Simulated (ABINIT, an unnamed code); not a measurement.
# PbI2 (P-3m1): one start, several treatments of the self-energy

Wanted: the gap of PbI2 (P-3m1) under several approximations, with cost.

Calculated with ABINIT 10.8.3; PBE and many-body steps on it, plane waves.

Report form: the programs' logs are mostly left out.

## Step 1: Starting point

Symmetry: P-3m1, No. 164, trigonal system. Conventional cell: a = 4.555 Å, b = 4.555 Å, c = 6.977 Å, α = 90.00°, β = 90.00°, γ = 120.00°. Nearest to Pb lie 6 I at 3.21 Å. Nearest to I lie 3 Pb at 3.21 Å. Farther neighbours and most contacts between anions are not listed.

The cell and positions come from the Crystallography Open Database and are kept as given unless a step says otherwise. Spin-orbit coupling is left out unless a step names it.

## Step 2: Empty states on the mesh, 3×3×2 mesh, 728 bands

This step: ABINIT 10.8.3; DFT, PBE, plane waves, norm-conserving pseudopotentials.

The sums over transitions need many empty states on a uniform mesh; this step solves for them.

run.abi reads:

```
acell 3*1.0 Angstrom
rprim 
  4.554999999978 0.000000000005 0.000000000000
  -2.277499999993 3.944745714217 0.000000000000
  0.000000000000 0.000000000000 6.977000000000
ntypat 2
znucl 82 53
natom 3
typat 1 2 2
xred 
  0.000000000000 0.000000000000 0.000000000000
  0.333333333333 0.666666666667 0.265000000000
  0.666666666667 0.333333333333 0.735000000000
pp_dirpath "pseudos"
pseudos "Pb.upf, I.upf"
ecut 34
ngkpt 3 3 2
nshiftk 1
shiftk 0 0 0
kptopt 1
chksymbreak 0
iscf -2
irdden 1
istwfk *1
nband 728
nbdbuf 66
tolwfr 1e-09
nstep 60
prtvol 0
indata_prefix "in"
outdata_prefix "out"
tmpdata_prefix "tmp"
```

The run is started by

```bash
OMP_NUM_THREADS=2 mpirun -n 6 abinit run.abi > log
```

It took 6.5 min on 6 MPI ranks of Arm Neoverse V2, shared host; peak memory 1.1 GiB.

Numbers from this step:

* gap: 2.234 eV
* k of the valence top: 0, 0, 0.5
* k of the conduction bottom: 0, 0, 0.5
* least direct gap: 2.234 eV
* k points computed: 6
* lowest point of the top converged band, above the valence top: 159.3616 eV

On this mesh the gap is 2.234 eV.

The density comes from a self-consistent run that is not shown.

## Step 3: Screening, 3×3×2 mesh, 291 bands, screening to 176.9 eV

The RPA dielectric matrix is built and inverted for each q.

This step: RPA screening on PBE, plane waves, norm-conserving pseudopotentials.

run.abi: that of step 2 with these lines changed.

```diff
@@ -21,10 +21,11 @@
 chksymbreak 0
-iscf -2
-irdden 1
 istwfk *1
-nband 728
-nbdbuf 66
-tolwfr 1e-09
-nstep 60
-prtvol 0
+occopt 1
+irdwfk 1
+optdriver 3
+nband 291
+ecuteps 6.5
+inclvkb 2
+awtr 1
+symchi 1
 indata_prefix "in"
```

The run is started by

```bash
OMP_NUM_THREADS=1 mpirun -n 16 abinit run.abi > log
```

It took 95 s on 16 MPI ranks; peak memory 6 GiB; 25 min of CPU time.

Numbers from this step:

```
ε∞ with local fields, on this mesh, along the program's q direction : 6.089
the same without local fields                                       : 7.559
plasma frequency                                                    : 28.14 eV
plane waves in the screening matrix                                 : 651
```

Local fields lower ε∞ by 19 %. On a Γ-centred mesh this coarse the value itself is usually too large, while a short band sum pulls it down.

## Step 4: G0W0, Godby-Needs plasmon pole

The self-energy is evaluated for the states that the input lists, and the levels follow from it, in one-shot runs by the linearised quasiparticle equation.

This step: G0W0 on PBE, plane waves, norm-conserving pseudopotentials.

run.abi: that of step 3 with these lines changed.

```diff
@@ -24,8 +24,17 @@
 irdwfk 1
-optdriver 3
+optdriver 4
 nband 291
+gwcalctyp 0
+ecutsigx 34
+symsigma 1
+nkptgw 2
+kptgw 
+  0.0000000000 0.0000000000 0.5000000000
+  0.0000000000 0.0000000000 0.0000000000
+bdgw 
+  34 39
+  34 39
 ecuteps 6.5
-inclvkb 2
-awtr 1
-symchi 1
+irdscr 1
+ppmodel 1
 indata_prefix "in"
```

Run time: 26 s. Hardware: 16 MPI ranks; peak memory 5.5 GiB; 7 min of CPU time.

Numbers from this step:

- G0W0 gap on the points computed: 3.097 eV
- starting gap on the mesh: 2.234 eV
- k of the valence top: 0, 0, 0.5
- k of the conduction bottom: 0, 0, 0.5
- Z at the valence top: 0.803
- Z at the conduction bottom: 0.824
- least direct G0W0 gap on the computed points: 3.097 eV

The gap on the mesh goes from 2.23 eV to 3.10 eV, a correction of +0.86 eV.

## Step 5: G0W0, Engel-Farid plasmon pole

run.abi: that of step 4 with these lines changed.

```diff
@@ -38,3 +38,3 @@
 irdscr 1
-ppmodel 1
+ppmodel 4
 indata_prefix "in"
```

Run time: 22 s. Hardware: 16 MPI ranks; peak memory 4.3 GiB.

Numbers from this step:

| Quantity | Value |
| --- | --- |
| G0W0 gap on the points computed | 3.18 eV |
| starting gap on the mesh | 2.234 eV |
| k of the valence top | 0, 0, 0.5 |
| k of the conduction bottom | 0, 0, 0.5 |
| Z at the valence top | 0.802 |
| Z at the conduction bottom | 0.826 |
| least direct G0W0 gap on the computed points | 3.18 eV |

Against G0W0 in ABINIT (3×3×2 mesh, 291 bands, screening to 176.9 eV, Godby-Needs plasmon pole), the gap moves by +0.083 eV.

## Step 6: G0W0, Hybertsen-Louie plasmon pole

run.abi: that of step 5 with these lines changed.

```diff
@@ -38,3 +38,3 @@
 irdscr 1
-ppmodel 4
+ppmodel 2
 indata_prefix "in"
```

Run time: 26 s. Hardware: 16 MPI ranks; peak memory 5 GiB; 6.8 min of CPU time.

This step gave:

* G0W0 gap on the points computed: 3.238 eV
* starting gap on the mesh: 2.234 eV
* k of the valence top: 0, 0, 0.5
* k of the conduction bottom: 0, 0, 0.5
* least direct G0W0 gap on the computed points: 3.238 eV

Against G0W0 in ABINIT (3×3×2 mesh, 291 bands, screening to 176.9 eV, Godby-Needs plasmon pole), the gap moves by +0.141 eV.

## Step 7: One-shot Hartree-Fock

This step: one-shot Hartree-Fock on PBE, plane waves, norm-conserving pseudopotentials.

run.abi: that of step 6 with these lines changed.

```diff
@@ -25,4 +25,4 @@
 optdriver 4
-nband 291
-gwcalctyp 0
+nband 40
+gwcalctyp 5
 ecutsigx 34
@@ -36,5 +36,4 @@
   34 39
-ecuteps 6.5
-irdscr 1
-ppmodel 2
+ixc_sigma 40
+fftgw 31
 indata_prefix "in"
```

Wall time 3.4 s (16 MPI ranks); peak memory 2.3 GiB.

Numbers from this step:

```
quasiparticle gap on the points computed              : 7.796 eV
starting gap on the mesh                              : 2.234 eV
k of the valence top                                  : 0, 0, 0.5
k of the conduction bottom                            : 0, 0, 0.5
least direct quasiparticle gap on the computed points : 7.796 eV
```

Against G0W0 in ABINIT (3×3×2 mesh, 291 bands, screening to 176.9 eV, Godby-Needs plasmon pole), the gap moves by +4.699 eV.

## Step 8: The runs together

Times are wall times on 16 MPI ranks of Arm Neoverse V2, shared host, good to a factor of about two. A run's time includes the screening step that it read.

| run | mesh | bands | screening cutoff (eV) | DFT gap (eV) | gap on the mesh (eV) | direct (eV) | ε∞ used | time |
| --- | --- | --- | --- | --- | --- | --- | --- | --- |
| G0W0, Godby-Needs plasmon pole | 3×3×2 | 291 | 176.9 | 2.234 | 3.097 | 3.097 | 6.09 | 2 min |
| G0W0, Engel-Farid plasmon pole | 3×3×2 | 291 | 176.9 | 2.234 | 3.180 | 3.180 | 6.09 | 1.9 min |
| G0W0, Hybertsen-Louie plasmon pole | 3×3×2 | 291 | 176.9 | 2.234 | 3.238 | 3.238 | 6.09 | 2 min |
| one-shot Hartree-Fock | 3×3×2 | - | - | 2.234 | 7.796 | 7.796 | - | 3.4 s |

## Step 9: Summary of results

| Quantity | Value |
| --- | --- |
| G0W0, Godby-Needs plasmon pole | 3.097 eV |
| G0W0, Engel-Farid plasmon pole | 3.180 eV |
| G0W0, Hybertsen-Louie plasmon pole | 3.238 eV |
| one-shot Hartree-Fock | 7.796 eV |
| known limits | not at the basis limit; no spin-orbit coupling; coarse k mesh |

In words: G0W0, Engel-Farid plasmon pole: +0.083 eV against G0W0, Godby-Needs plasmon pole. G0W0, Hybertsen-Louie plasmon pole: +0.141 eV against G0W0, Godby-Needs plasmon pole. One-shot Hartree-Fock: +4.699 eV against G0W0, Godby-Needs plasmon pole. Bare exchange alone opens the gap to 7.80 eV; against G0W0, correlation takes back 4.70 eV. Bands and cutoff are finite, so the gap is not at the basis limit. The miss can reach some tenths of an eV and take either sign; the mesh is an error of its own. In the G0W0 runs levels were corrected at 2 k points alone, so a gap called «on the mesh» is the least over those, and an edge elsewhere would be missed. The 3×3×2 mesh is coarse for this cell, which bears on the long-range parts of exchange and screening. Where an edge is built on 6p states of lead, bismuth or thallium, scalar-relativistic gaps usually stand too wide, by a few tenths to over one eV. The many-body steps are scalar-relativistic: spin-orbit coupling is not in them.

[Paths, hosts, dates, memory and timing lines, banners, echoed tables and standing remarks are left out of the program output.]

[Logs are printed without paths, hosts, clocks, repeated set-up lines and the standing remarks that a program may print on its own settings, such as how far it seeks lower states.]

[Runs of the session that timed out or met a known fault of the program may be left out.]

[Hosts, paths, dates, database ids (printed as entryN), source tags and the programs' standing remarks are cut or masked in the printed files.]

[G0W0 gaps are taken among the corrected bands and points alone; a level outside them can change the order at an edge.]

[Where the unnamed code stands beside ABINIT at settings called matched, ABINIT's density can come from a denser mesh and the files from another edition; pairs whose starting gaps differed by over 0.03 eV were left out, so agreement reads better than it is.]
